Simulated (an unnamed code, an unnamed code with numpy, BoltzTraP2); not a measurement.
# KF (Carobbiite): band edges, effective masses and transport

How do electrons and holes move in KF (Carobbiite)? Find the band edges, their curvature and the transport coefficients against doping.

Program: the unnamed code. Level of theory: DFT PBE, scalar-relativistic, plane waves, PAW. Results are calculated unless marked as measured.

This is a report of a sequence of runs, with most program output left out.

**1. Set-up**

Symmetry: Fm-3m, No. 225, cubic system. Conventional cell: a = 5.344 Å, b = 5.344 Å, c = 5.344 Å, α = 90.00°, β = 90.00°, γ = 90.00°. Nearest to K lie 6 F at 2.67 Å. F has 6 K at 2.67 Å nearest. Farther neighbours and most contacts between anions are not listed.

**2. A first look on a coarse mesh**

A cheap first run: it tells metal from semiconductor and sets the mesh and the occupations of what follows.

Contents of input.yaml:

```yaml
crystal:
  lattice:
    - [0.0, 2.67185, 2.67185]
    - [2.67185, 0.0, 2.67185]
    - [2.67185, 2.67185, 0.0]
  atoms:
    - { symbol: K, position: [0.0, 0.0, 0.0] }
    - { symbol: F, position: [0.5, 0.5, 0.5] }
kpoints:
  mp_grid: { grid: [6, 6, 6] }
hamiltonian:
  xc: pbe
scf:
  occupations: { method: gaussian, width: 0.1 }
output:
  forces: true
  stress: true
  eigenvalues: true
```

Launch:

```sh
$ dft run input.yaml --threads 2 --pin off --max-ram 5120MiB --backend cpu --events-out ev --progress --plain --runs-dir out
```

Wall time 0.3 s (2 threads of Intel Xeon 6975P-C (Granite Rapids), shared host); peak memory 0.31 GiB.

Numbers from this step:

| Item | Value |
| --- | --- |
| free energy | -2348.7961 eV |
| pressure | 1.380 GPa |
| energy per atom | -1174.3980 eV |
| volume per atom | 19.07 Å³ |
| VBM k | 0, 0, 0 |
| CBM k | 0, 0, 0 |
| gap on the ground-state mesh | 6.182 eV |
| direct gap on the ground-state mesh | 6.182 eV |

The cell starts compressed (1.4 GPa), and the mesh shows a gap of 6.18 eV.

**3. Relaxation**

Gaps and masses hang on the geometry, which is therefore relaxed at this level first.

input.yaml, the sections that differ from step 2:

```yaml
kpoints:
  mp_grid: { grid: [8, 8, 8] }
scf:
  occupations: { method: gaussian, width: 0.02 }
relax:
  adjacent_minimum: "off"
  f_tol: 0.005
  max_steps: 80
  cell: { stress_tol: 0.05 }
# crystal, hamiltonian, output: as in step 2
```

Run time: 2.4 s. Hardware: 2 threads; peak memory 0.36 GiB; 4.2 s of CPU time.

The steps of the relaxation:

```csv
step,energy less that of the first step (eV),largest force component (eV/Å),pressure (GPa),volume (Å³)
1,0.0000,0.0000,1.38,38.15
2,-0.0030,0.0000,-0.15,39.75
3,-0.0034,0.0000,-0.01,39.59
4*,-0.0067,0.0000,0.17,39.59
5,-0.0065,0.0000,0.03,39.78
6*,-0.0068,0.0000,0.03,39.78
```

Relaxation steps marked * repeat the geometry before them on a plane-wave basis chosen anew for their cell, so energy and pressure can jump there.

The run keeps the 48 symmetry operations that it works with, so distortions that break them were not tested.

```csv
"conventional cell, symmetrised",before,after,change
a (Å),5.344,5.419,+1.4 %
b (Å),5.344,5.419,+1.4 %
c (Å),5.344,5.419,+1.4 %
volume (Å³/atom),19.07,19.89,+4.3 %
```

The relaxed structure:

```
K F
1.0
     0.00000    2.70937    2.70937
     2.70937    0.00000    2.70937
     2.70937    2.70937    0.00000
K F
1 1
Direct
  0.00000 0.00000 0.00000
  0.50000 0.50000 0.50000
```

Numbers from this step:

* free energy: -2348.8030 eV
* pressure: 0.03407 GPa
* energy per atom: -1174.4015 eV
* volume per atom: 19.89 Å³
* gap on the ground-state mesh: 5.966 eV
* direct gap on the ground-state mesh: 5.966 eV

The relaxation ends with a pressure of 0.03 GPa.

**4. Tight relaxation**

The runs that follow take small differences, which need a base closer to rest than an ordinary relaxation gives.

input.yaml, the sections that differ from step 3:

```yaml
crystal:
  lattice:
    - [0.0, 2.709366429, 2.709366429]
    - [2.709366429, 0.0, 2.709366429]
    - [2.709366429, 2.709366429, 0.0]
  atoms:
    - { symbol: K, position: [0.0, 0.0, 0.0] }
    - { symbol: F, position: [0.5, 0.5, 0.5] }
scf:
  occupations: { method: fixed }
relax:
  adjacent_minimum: "off"
  f_tol: 0.001
  max_steps: 60
  cell: { stress_tol: 0.01 }
# kpoints, hamiltonian, output: as in step 3
```

Run time: 1.6 s. Hardware: 2 threads; peak memory 0.35 GiB.

Little changed from the start: no atom moved by 0.005 Å and no cell edge by 0.1 %.

Numbers from this step:

| Quantity | Value |
| --- | --- |
| pressure | 0.001587 GPa |
| volume per atom | 19.91 Å³ |
| gap on the ground-state mesh | 5.961 eV |
| direct gap on the ground-state mesh | 5.961 eV |

**5. Bands over the whole zone**

A mesh of 22×22×22 points at fixed density shows where the extrema lie and feeds the interpolation.

Contents of input.yaml:

```yaml
crystal:
  lattice:
    - [0.0, 2.7103778045, 2.7103778045]
    - [2.7103778045, 0.0, 2.7103778045]
    - [2.7103778045, 2.7103778045, 0.0]
  atoms:
    - { symbol: K, position: [0.0, 0.0, 0.0] }
    - { symbol: F, position: [0.5, 0.5, 0.5] }
kpoints:
  mp_grid: { grid: [8, 8, 8] }
  band_path:
    path:
      - [[0.0, 0.0, 0.0], [0.5, 0.0, 0.5], [0.625, 0.25, 0.625]]
      - [[0.375, 0.375, 0.75], [0.0, 0.0, 0.0], [0.5, 0.5, 0.5], [0.5, 0.25, 0.75], [0.5, 0.0, 0.5]]
    npoints: 8
hamiltonian:
  xc: pbe
scf:
  occupations: { method: gaussian, width: 0.01 }
  n_extra_bands: 8
output:
  eigenvalues: true
  boltztrap: { nscf_kmesh: [22, 22, 22] }
checkpoint:
  read: start.run
  write: ck
  compress: false
  write_wavefunctions: false
  write_every: 100000
```

Run time: 2.3 s. Hardware: 2 threads; peak memory 0.39 GiB.

The electronic bands at the labelled points (eV, zero at the Fermi level of the run; v1 is the highest filled band, c1 the lowest empty one):

```csv
point,v3,v2,v1,c1,c2
Γ,-2.98,-2.98,-2.98,2.98,7.57
halfway,-3.44,-3.03,-3.03,4.74,6.12
X,-3.21,-3.04,-3.04,5.19,7.09
halfway,-3.20,-3.12,-3.08,5.39,7.31
U,-3.30,-3.19,-3.17,5.88,7.52
jump to K,-3.30,-3.19,-3.17,5.88,7.52
halfway,-3.49,-3.23,-3.07,4.98,6.73
Γ,-2.98,-2.98,-2.98,2.98,7.57
halfway,-3.39,-3.14,-3.14,4.45,6.98
L,-3.72,-3.29,-3.29,5.92,7.31
halfway,-3.52,-3.24,-3.22,6.25,6.90
W,-3.35,-3.15,-3.15,6.61,6.61
halfway,-3.20,-3.20,-3.08,5.59,7.49
X,-3.21,-3.04,-3.04,5.19,7.09
```

On this path the gap is direct, 5.96 eV, with the valence top at Γ and the conduction bottom at Γ.

**6. Effective masses**

The curvature is taken from levels at small steps around each extremum, in 13 directions and at two step lengths.

input.yaml, the sections that differ from step 5:

```yaml
kpoints:
  mp_grid: { grid: [8, 8, 8] }
output:
  eigenvalues: true
  eigenstates:
    kpoints:
      - [0.0, 0.0, 0.0]
      - [0.0, 0.00345096, 0.00345096]
      - [0.00345096, 0.0, 0.00345096]
      - [0.00345096, 0.00345096, 0.0]
      - [0.002440197, 0.002440197, 0.004880395]
      - [-0.002440197, 0.002440197, 0.0]
      - [0.002440197, 0.004880395, 0.002440197]
      - [-0.002440197, 0.0, 0.002440197]
      [... 98 more points cut here ...]
# crystal, hamiltonian, scf, checkpoint: as in step 5
```

It took 1.2 s on 2 threads; peak memory 0.34 GiB; 2.2 s of CPU time.

Numbers from this step:

```
gap                             : 5.961 eV
least direct gap at the extrema : 5.961 eV
```

Principal masses from central differences at 0.008 and 0.03 1/Å; none where several bands meet, where no mass tensor could be fitted or where the gap at the point is too small for a parabola. Band extrema:

```csv
band,point,k1,k2,k3,valleys in the zone,degeneracy,E - E_VBM (eV),direct gap there (eV),m1 (m_e),m2 (m_e),m3 (m_e),DOS mass of one valley (m_e),conductivity mass (m_e),non-parabolicity (1/eV)
conduction,Γ,0,0,0,1,1,5.961,5.961,0.55,0.55,0.55,0.55,0.55,-
valence,Γ,0,0,0,1,3,0,5.961,-,-,-,-,-,-
```

Cartesian directions of the cell. Directional masses, by row:

```csv
band,point,branch from the edge,offset from the edge (eV),m along 100 (m_e),m along 010 (m_e),m along 001 (m_e),m along 110 (m_e),m along 101 (m_e),m along 011 (m_e),m along 111 (m_e)
conduction,Γ,1,0,0.55,0.55,0.55,0.55,0.55,0.55,0.55
valence,Γ,1,0,15.2,15.2,15.2,15.2,15.2,15.2,4.79
valence,Γ,2,0,15.2,15.2,15.2,3.57,3.57,3.57,4.79
valence,Γ,3,0,1.13,1.13,1.13,1.49,1.49,1.49,1.67
```

Band alignment, in eV, zero at the valence-band maximum:

```csv
,energy (eV)
conduction Γ,5.96
valence Γ,0.00
valence Γ,0.00
valence Γ,0.00
```

The refined gap is 5.961 eV, within a few meV of the value on the ground-state mesh. The valence top is threefold here, which spin–orbit coupling would split.

**7. Boltzmann transport at constant relaxation time**

The bands are interpolated by star functions and summed on a fine mesh. With rigid bands and one relaxation time τ, the Seebeck coefficient is free of τ and the conductivities scale with it.

This step: DFT PBE, scalar-relativistic, plane waves, PAW (unnamed code with numpy post-processing).

This step gave:

```
hole density-of-states mass at 300 K     : 19.3 m_e, all valleys
electron density-of-states mass at 300 K : 0.555 m_e, all valleys; rough where light
gap used                                 : 5.961 eV
```

Rigid bands, constant relaxation time; rows that the mesh does not resolve are left out; x, y and z agree. Transport, by row, the first 40 of 48 rows:

```csv
T (K),"doping (cm^-3, + holes)",mu - E_VBM (eV),S x (uV/K),sigma/tau x (1/(Ω m s)),kappa_e/tau x (W/(m K s)),S² sigma/tau x (W/(m K² s)),"R_H, B along z (cm³/C)",Lorenz number (1e-8 V²/K²),conductivity mass (m_e),minority/majority carriers,mean S with tau ~ 1/DOS (uV/K)
300,-1.00e21,6.57,-17.5,4.35e19,3.17e14,1.33e10,-0.00624,2.43,0.648,9.20e-111,-8.6
300,-3.00e20,6.244,-38.1,1.42e19,1.01e14,2.06e10,-0.0208,2.37,0.595,9.10e-105,-22.7
300,-1.00e20,6.096,-74.7,4.91e18,3.29e13,2.74e10,-0.0624,2.23,0.574,8.30e-102,-48.4
300,-3.00e19,6.013,-144.3,1.50e18,9.12e12,3.12e10,-0.208,2.03,0.564,6.80e-100,-109.1
300,-1.00e19,5.968,-226,5.01e17,2.89e12,2.56e10,-0.624,1.92,0.562,1.20e-98,-184.3
300,-3.00e18,5.931,-324.7,1.50e17,8.48e11,1.59e10,-2.08,1.88,0.562,1.60e-97,-279.6
300,-1.00e18,5.901,-417.9,5.02e16,2.80e11,8.76e9,-6.25,1.86,0.562,1.60e-96,-371.6
300,-1.00e17,5.841,-615.6,5.02e15,2.79e10,1.90e9,-62.5,1.86,0.561,1.60e-94,-568.8
300,1.00e17,0.2576,1089,4.80e14,2.49e9,5.69e8,44.2,1.73,5.87,1.60e-94,1007
300,1.00e18,0.1981,890.3,4.80e15,2.49e10,3.81e9,4.42,1.73,5.87,1.60e-96,808.8
300,3.00e18,0.1697,795.7,1.44e16,7.48e10,9.12e9,1.47,1.73,5.87,1.80e-97,714.1
300,1.00e19,0.1385,692,4.80e16,2.49e11,2.30e10,0.441,1.73,5.87,1.60e-98,610.4
300,3.00e19,0.1101,597.4,1.44e17,7.47e11,5.14e10,0.147,1.73,5.87,1.80e-99,515.9
300,1.00e20,0.0787,494.1,4.79e17,2.49e12,1.17e11,0.0441,1.73,5.88,1.60e-100,412.8
300,3.00e20,0.0497,400.6,1.43e18,7.41e12,2.30e11,0.0147,1.72,5.9,1.70e-101,319.9
300,1.00e21,0.0164,300.5,4.72e18,2.42e13,4.26e11,0.0044,1.71,5.98,1.40e-102,222
600,-1.00e21,6.566,-35,4.34e19,6.21e14,5.33e10,-0.00624,2.39,0.65,5.60e-55,-18.4
600,-3.00e20,6.237,-73.7,1.41e19,1.89e14,7.66e10,-0.0208,2.24,0.6,1.10e-51,-46.3
600,-1.00e20,6.08,-133.9,4.85e18,5.97e13,8.69e10,-0.0624,2.05,0.581,6.60e-50,-95.8
600,-3.00e19,5.979,-221.8,1.48e18,1.70e13,7.25e10,-0.208,1.92,0.573,1.60e-48,-178.1
600,-1.00e19,5.91,-311.4,4.93e17,5.53e12,4.79e10,-0.624,1.87,0.571,1.80e-47,-265.3
600,-3.00e18,5.844,-413.4,1.48e17,1.65e12,2.53e10,-2.08,1.85,0.57,2.10e-46,-366.2
600,-1.00e18,5.786,-507.5,4.94e16,5.47e11,1.27e10,-6.24,1.84,0.57,2.00e-45,-460
600,-1.00e17,5.666,-705.7,4.94e15,5.46e10,2.46e9,-62.4,1.84,0.57,2.00e-43,-658
600,1.00e17,0.5829,1160,3.58e14,2.06e9,4.83e8,50.8,0.957,7.86,2.00e-43,-
600,1.00e18,0.4638,962.1,3.58e15,2.06e10,3.32e9,5.08,0.957,7.86,2.00e-45,916.4
600,3.00e18,0.407,867.4,1.08e16,6.18e10,8.09e9,1.69,0.957,7.86,2.20e-46,821.7
600,1.00e19,0.3447,763.6,3.58e16,2.06e11,2.09e10,0.508,0.957,7.86,2.00e-47,718
600,3.00e19,0.2879,669,1.08e17,6.17e11,4.81e10,0.17,0.957,7.86,2.20e-48,623.4
600,1.00e20,0.2255,565.3,3.58e17,2.06e12,1.14e11,0.0509,0.957,7.87,2.00e-49,519.8
600,3.00e20,0.1684,470.7,1.07e18,6.15e12,2.37e11,0.017,0.957,7.89,2.20e-50,425.6
600,1.00e21,0.1049,367.2,3.54e18,2.03e13,4.78e11,0.00511,0.956,7.95,1.90e-51,323.5
900,-1.00e21,6.559,-52.2,4.32e19,9.01e14,1.18e11,-0.00624,2.32,0.653,2.90e-36,-28.6
900,-3.00e20,6.223,-105.1,1.40e19,2.67e14,1.54e11,-0.0208,2.12,0.606,7.30e-34,-70
900,-1.00e20,6.053,-177.3,4.78e18,8.47e13,1.50e11,-0.0625,1.97,0.589,2.00e-32,-133.8
900,-3.00e19,5.928,-271.6,1.45e18,2.46e13,1.07e11,-0.208,1.88,0.583,3.30e-31,-224.3
900,-1.00e19,5.833,-363.4,4.85e17,8.09e12,6.41e10,-0.625,1.85,0.581,3.40e-30,-314.7
900,-3.00e18,5.736,-466.2,1.46e17,2.42e12,3.17e10,-2.08,1.84,0.58,3.90e-29,-417
900,-1.00e18,5.65,-560.6,4.86e16,8.05e11,1.53e10,-6.25,1.84,0.58,3.60e-28,-511.2
900,-1.00e17,5.471,-758.9,4.86e15,8.04e10,2.80e9,-62.5,1.84,0.58,3.60e-26,-709.4
```

Mean of the diagonal. Table of Seebeck coefficient by p-type doping:

```csv
p-type doping (cm^-3),300 K (μV/K),600 K (μV/K),900 K (μV/K)
1.0e17,1089,1160,1187
1.0e18,890,962,988
3.0e18,796,867,894
1.0e19,692,764,790
3.0e19,597,669,695
1.0e20,494,565,592
3.0e20,401,471,497
1.0e21,300,367,393
```

The density of states has structure finer than the step of the table below, so its rows give means over 0.5 eV, whole bins alone (the curve runs from -1.5 to 7.46 eV). Peaks (eV: height): -0.46: 6.90, -0.22: 20.7.

The density of states by energy, zero at the valence-band maximum; means over each step:

```csv
energy (eV),density of states (states/eV/cell)
-1.0,0.00795
-0.5,5.59
0.0,6.40
0.5,0
1.0,0
1.5,0
2.0,0
2.5,0
3.0,0
3.5,0
4.0,0
4.5,0
5.0,0
5.5,0
6.0,0.0244
6.5,0.0973
7.0,0.159
```

Settings: bands on 22×22×22 points, 2036 star functions (5 a point), sums on 120×120×120; no shift of the gap.

The thermal density-of-states mass of electrons, 0.56 mₑ, agrees with 0.55 mₑ from the curvature and the valley count.

[end of part 1 of 2]

[Launcher and loader lines and one remark on files are left out of these logs.]

[Logs are printed without paths, hosts, clocks, repeated set-up lines and the standing remarks that a program may print on its own settings, such as how far it seeks lower states.]

[Hosts, paths, dates, database ids (printed as entryN), source tags and the programs' standing remarks are cut or masked in the printed files.]
